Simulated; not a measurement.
# Angle-resolved view of the (100) face of fcc Rh (6-atom slab)

Wanted: the bands by layer, the work function or ionisation potential, and valence spectra of the (100) face of fcc Rh (6-atom slab).

Program: an electronic-structure code. Level of theory: DFT, LDA, plane-wave PAW, default files, scalar-relativistic, in the first sound run; inputs show where later runs differ. Results are calculated unless marked as measured.

Most raw output is cut from this account.

The database entry behind the starting cell differs from later determinations by our own check (an axis about 0.2 % short against later determinations), so it need not match the best structure at ambient conditions.

**1. The starting structure**

The structure is cubic, space group Fm-3m (No. 225). Conventional cell: a = 3.796 Å, b = 3.796 Å, c = 3.796 Å, α = 90.00°, β = 90.00°, γ = 90.00°. Nearest to Rh lie 12 Rh at 2.68 Å.

**2. The crystal that the slab is cut from**

The crystal itself, as given and without relaxation, is the reference for what the surface changes.

Input file input.yaml:

```yaml
crystal:
  lattice:
    - [0.0, 1.89785, 1.89785]
    - [1.89785, 0.0, 1.89785]
    - [1.89785, 1.89785, 0.0]
  atoms:
    - { symbol: Rh, position: [0.0, 0.0, 0.0] }
kpoints:
  mp_grid: { grid: [18, 18, 18] }
scf:
  occupations: { method: fermi_dirac, width: 0.05 }
  n_extra_bands: 12
hamiltonian:
  xc: lda
  pseudopotentials: { kind: paw }
output:
  forces: true
  stress: true
  efg: { contact_densities: true }
  dos:
    projected: true
    de: 0.05
    e_range: [-30, 12]
    nscf_kmesh: { grid: [24, 24, 24] }
```

Command:

```
$ dft run input.yaml --threads 4 --pin off --max-ram 12288MiB --backend cpu --events-out ev --progress --plain --runs-dir out
```

Wall time 3.1 s (4 threads of Arm Neoverse V1, shared host); peak memory 0.26 GiB; 8.7 s of CPU time.

This step gave:

```yaml
free_energy: -6278.6403 eV
energy_at_zero_smearing: -6278.6349 eV
smearing_term_ts: 0.01082 eV
fermi_energy: 22.23 eV
symmetry_operations: 48
pressure: -9.706 GPa
zero_of_energy: Fermi level
share_of_occupied_states_in_no_projected_shell: 0.012 of the occupied states in the window
dos_at_the_fermi_level: 1.284 states/eV/cell
```

This run's widths, added to any smearing of the DOS itself: Gaussian 0.35 eV, Lorentzian 0.1 eV plus 0.03 an eV of depth. Intensity against binding energy, zero at the Fermi level; values in % of the maximum within 13 eV:

| binding energy (eV) | 21.2 eV | 100 eV | 250 eV | 1486.7 eV | 5414.7 eV |
| --- | --- | --- | --- | --- | --- |
| -1.0 | 1.30 | 1.31 | 1.30 | 1.31 | 1.32 |
| -0.5 | 2.79 | 2.78 | 2.79 | 2.79 | 2.78 |
| 0.0 | 31.4 | 31.1 | 31.4 | 31.3 | 30.8 |
| 0.5 | 58.3 | 57.7 | 58.2 | 58.1 | 57.4 |
| 1.0 | 67.9 | 67.2 | 67.8 | 67.8 | 66.9 |
| 1.5 | 70.0 | 69.6 | 70.0 | 69.9 | 69.4 |
| 2.0 | 62.9 | 63.3 | 62.9 | 63.0 | 63.6 |
| 2.5 | 81.1 | 81.5 | 81.2 | 81.2 | 81.8 |
| 3.0 | 90.9 | 91.3 | 91.0 | 91.0 | 91.5 |
| 3.5 | 68.3 | 68.7 | 68.4 | 68.4 | 68.9 |
| 4.0 | 63.3 | 63.0 | 63.3 | 63.2 | 62.9 |
| 4.5 | 60.3 | 60.5 | 60.3 | 60.3 | 60.6 |
| 5.0 | 70.7 | 73.6 | 71.2 | 71.4 | 75.2 |
| 5.5 | 69.6 | 77.6 | 70.9 | 71.6 | 82.3 |
| 6.0 | 35.0 | 42.8 | 36.2 | 36.9 | 47.4 |
| 6.5 | 8.37 | 13.4 | 9.13 | 9.57 | 16.4 |
| 7.0 | 2.90 | 6.37 | 3.43 | 3.73 | 8.47 |
| 7.5 | 1.62 | 3.86 | 1.96 | 2.15 | 5.21 |
| 8.0 | 1.06 | 2.01 | 1.21 | 1.29 | 2.58 |
| 8.5 | 0.766 | 1.02 | 0.805 | 0.827 | 1.17 |
| 9.0 | 0.589 | 0.715 | 0.608 | 0.619 | 0.791 |
| 9.5 | 0.470 | 0.551 | 0.482 | 0.489 | 0.600 |

Maxima picked by a test of local sharpness, so broad peaks and shoulders can be missing; peaks within 0.45 eV of a curve's cut are left out. Valence peaks, by row:

| photon energy (eV) | binding energy (eV) | height (% of the maximum within 13 eV) | main shell | its share (%) |
| --- | --- | --- | --- | --- |
| 21.2 | 5.25 | 75.41 | Rh 4d | 99.72 |
| 21.2 | 2.8 | 100 | Rh 4d | 99.76 |
| 21.2 | 1.3 | 73.08 | Rh 4d | 99.76 |
| 100 | 5.35 | 81.55 | Rh 4d | 87.6 |
| 100 | 2.8 | 100 | Rh 4d | 95.5 |
| 100 | 1.3 | 72.42 | Rh 4d | 96.37 |
| 250 | 5.3 | 76.36 | Rh 4d | 97.9 |
| 250 | 2.8 | 100 | Rh 4d | 99.22 |
| 250 | 1.3 | 72.97 | Rh 4d | 99.36 |
| 1487 | 5.3 | 76.87 | Rh 4d | 96.81 |
| 1487 | 2.8 | 100 | Rh 4d | 98.77 |
| 1487 | 1.3 | 72.92 | Rh 4d | 98.99 |
| 5415 | 5.35 | 85.47 | Rh 4d | 81.03 |
| 5415 | 2.8 | 100 | Rh 4d | 92.58 |
| 5415 | 1.3 | 72.04 | Rh 4d | 93.91 |

The spectra weight each projected shell by its atomic cross section (Dirac–Hartree–Slater) and angular factor, for linear light with the analyser at 0° from the polarisation. Broadening, on top of any smearing of the DOS itself: a Gaussian of 0.35 eV and a Lorentzian of 0.1 eV plus 0.03 times the binding energy (full widths), Fermi edge at 20 K. Curves are cut 10 eV under the photon energy, above any shell that the free atom's threshold puts out of reach, or at the lower edge of the window: 9.6 eV at 21.2 eV, 9.6 eV at 100 eV, 9.6 eV at 250 eV, 9.6 eV at 1486.7 eV and 9.6 eV at 5414.7 eV. Dipole terms alone, which is rough above 3 keV; no background, satellites or final-state effects.

Share of each shell in the spectrum's area (%), by photon energy:

| shell | 21.2 eV | 100 eV | 250 eV | 1486.7 eV | 5414.7 eV |
| --- | --- | --- | --- | --- | --- |
| Rh 5s | 0.1 | 7.7 | 1.3 | 2.0 | 12.1 |
| Rh 4d | 99.7 | 92.2 | 98.6 | 97.9 | 87.6 |

At this lattice the functional leaves a pressure of -9.7 GPa, which narrows the bands against the functional's own equilibrium. At the Fermi level the DOS is 1.28 states/eV a cell, and on the broadened curves Rh 4d holds 96 % of the total there.

**3. Relaxation**

System of this step: Rh. The cell holds 6 atoms: 6 Rh. Cell: a = 2.684 Å, b = 3.796 Å, c = 22.489 Å, α = 90.0°, β = 90.0°, γ = 135.0°. It derives from Rh. How the cell was made: stoichiometric; both faces alike. Regions: L1, 1 atom (1 Rh); L2, 1 atom (1 Rh); L3, 1 atom (1 Rh); mid, 1 atom (1 Rh); rest, 2 atoms (2 Rh). Vacuum lies along c.

The cut or typed positions aren't at rest, and spectra shift with geometry, so the relaxation comes first. 2 atoms are held to stand for the bulk.

Input file input.yaml:

```yaml
crystal:
  lattice:
    - [2.6839652093, 0.0, 0.0]
    - [-2.6839652093, 2.6839652093, 0.0]
    - [0.0, 0.0, 22.48925]
  atoms:
    - { symbol: Rh, position: [1.0, 1.0, 0.71097302] }
    - { symbol: Rh, position: [1.0, 0.5, 0.626583812] }
    - { symbol: Rh, position: [1.0, 1.0, 0.542194604] }
    - { symbol: Rh, position: [1.0, 0.5, 0.457805396] }
    - { symbol: Rh, position: [1.0, 1.0, 0.373416188] }
    - { symbol: Rh, position: [1.0, 0.5, 0.28902698] }
kpoints:
  mp_grid: { grid: [16, 16, 1] }
scf:
  occupations: { method: fermi_dirac, width: 0.05 }
  n_extra_bands: 8
hamiltonian:
  xc: lda
  pseudopotentials: { kind: paw }
output:
  forces: true
  write_potential: true
  volumetric_format: []
relax:
  f_tol: 0.03
  max_steps: 45
  constraints: [{ sites: [2, 3] }]
```

Run time: 20 s. Hardware: 4 threads; peak memory 0.61 GiB.

Step by step:

| step | energy less that of the first step (eV) | largest force component (eV/Å) |
| --- | --- | --- |
| 1 | 0.0000 | 1.1008 |
| 2 | -0.1659 | 0.3117 |
| 3 | -0.1752 | 0.0131 |
| 4 | -0.1752 | 0.0131 |

Forces are held to the 16 operations that the run works with; a distortion that breaks them can't arise in this run.

The atoms that moved most (Å):

| atom | dx | dy | dz | length |
| --- | --- | --- | --- | --- |
| Rh6 | 0.000 | 0.000 | 0.170 | 0.170 |
| Rh1 | 0.000 | 0.000 | -0.170 | 0.170 |
| Rh5 | 0.000 | 0.000 | 0.042 | 0.042 |
| Rh2 | 0.000 | 0.000 | -0.042 | 0.042 |

Final coordinates:

```cif
data_structure
_symmetry_space_group_name_H-M 'P 1'
_symmetry_Int_Tables_number 1
_cell_length_a 2.6840
_cell_length_b 3.7957
_cell_length_c 22.4892
_cell_angle_alpha 90.000
_cell_angle_beta 90.000
_cell_angle_gamma 135.000
_cell_volume 162.01
loop_
_atom_site_label
_atom_site_type_symbol
_atom_site_fract_x
_atom_site_fract_y
_atom_site_fract_z
_atom_site_occupancy
Rh1 Rh 0.00000 0.00000 0.70339 1
Rh2 Rh 0.00000 0.50000 0.62473 1
Rh3 Rh 0.00000 0.00000 0.54219 1
Rh4 Rh 0.00000 0.50000 0.45781 1
Rh5 Rh 0.00000 0.00000 0.37527 1
Rh6 Rh 0.00000 0.50000 0.29661 1
```

This step gave:

```yaml
free_energy: -37669.1746 eV
energy_at_zero_smearing: -37669.1412 eV
smearing_term_ts: 0.06688 eV
fermi_energy: 8.584 eV
symmetry_operations: 16
work_function_upper_face: 5.468 eV
work_function_lower_face: 5.468 eV
```

The relaxation ends 29 meV an atom lower, with a largest force component of 0.013 eV/Å on the free atoms.

[end of part 1 of 3]

[Logs are printed without paths, hosts, clocks, repeated set-up lines and the standing remarks that a program may print on its own settings, such as how far it seeks lower states.]

[Hosts, paths, dates, database ids (printed as entryN), source tags and the programs' standing remarks are cut or masked in the printed files.]

[Maps of the electrostatic potential energy from the program leave out the sawtooth potential of an applied field or a dipole correction, so their vacuum need not be flat; work functions include it.]
